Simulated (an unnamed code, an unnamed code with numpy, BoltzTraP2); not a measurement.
# NaI: Seebeck coefficient, 900 K against p-type doping, fitted and tested on a withheld row

System: NaI, 2 Na and 2 I in the cell, space group I4_1/amd. Cell as run: a = 7.841, b = 7.841, c = 7.841 Å, angles 148.2, 148.2, 45.6°, 4 atoms. From the study “NaI: band edges, effective masses and transport”.

Method: DFT LDA, scalar-relativistic, plane waves, PAW (unnamed code). Settings shared by all rows: cutoff 420 eV. Semilocal functionals usually give gaps that are too small, and light masses that are too light along with them. Spin–orbit coupling is left out, which can shift and split bands of the heavier elements.

Boltzmann transport in rigid bands with a constant relaxation time, without phonon drag. Mean of the diagonal.

Computed values, one withheld:

| p-type doping (cm⁻³) | Seebeck coefficient, 900 K (μV/K) |
| --- | --- |
| 1.000e17 | 961.7 |
| 1.000e18 | 763.2 |
| 3.000e18 | 668.6 |
| 1.000e19 | 564.9 |
| 3.000e19 | ? |
| 1.000e20 | 366.9 |
| 3.000e20 | 273.3 |
| 1.000e21 | 174.1 |

**Question.** Choose a law, fit it, and give the withheld Seebeck coefficient, 900 K (p-type doping = 3.000e19 cm⁻³).

**Law.** For a non-degenerate semiconductor the Seebeck coefficient moves by (k/e) ln 10 = 198 μV/K for each decade of carriers, a straight line in log10 n. Only rows with |S| over 200 μV/K (a picked bound, near the onset of degeneracy) and past any maximum of |S| are used. In symbols, S = c0 + c1 log10 n, with Seebeck coefficient, 900 K in μV/K.

**Fit.** Least squares on 6 rows: the means are 18.8257 for log10 n and 599.767 for the value; the sums about the means are Sxx = 8.27271 and Sxy = -1638.36. So c1 = Sxy/Sxx = -198.044 and c0 = 599.767 − c1 × 18.8257 = 4328.07.

| p-type doping (cm⁻³) | log10 n | computed | fit | computed − fit |
| --- | --- | --- | --- | --- |
| 1.000e17 | 17 | 961.7 | 961.32 | 0.38 |
| 1.000e18 | 18 | 763.2 | 763.28 | -0.08 |
| 3.000e18 | 18.477 | 668.6 | 668.81 | -0.21 |
| 1.000e19 | 19 | 564.9 | 565.23 | -0.33 |
| 1.000e20 | 20 | 366.9 | 367.19 | -0.29 |
| 3.000e20 | 20.477 | 273.3 | 272.72 | 0.58 |

The slope is -198 μV/K a decade, 100 % of the non-degenerate 198.

**Prediction.** At p-type doping = 3.000e19 cm⁻³, log10 n = 19.477, so the law predicts 470.77 μV/K. The computed value is 470.3 μV/K, 0.47 below the prediction (0.1 % of it). The row lies between fitted rows, so this is an interpolation. The miss is 1.3 times the rms residual of the fit, 0.35.

Measured cost of this study's runs, whether or not they are used above (unnamed code, LDA, NaI, 4 atoms, cutoff 420 eV), all on 2 threads of Intel Xeon 6975P-C (Granite Rapids), shared host:

| run | k-mesh | dense mesh | runs | wall time |
| --- | --- | --- | --- | --- |
| SCF | 6×6×6 | – | 1 | 2.6 s |
| cell relaxation | 8×8×8 | – | 1 | 28 s |
| SCF | 8×8×8 | – | 1 | 2.7 s |
| cell relaxation | 10×10×10 | – | 2 | 11 s each |
| SCF, dense-mesh levels and bands, from a saved state | 10×10×10 | 16×16×16 | 1 | 19 s |
| SCF and states at listed k-points, from a saved state | 10×10×10 | – | 3 | 6 to 9.3 s each |

[Hosts, paths, dates, database ids (printed as entryN), source tags and the programs' standing remarks are cut or masked in the printed files.]
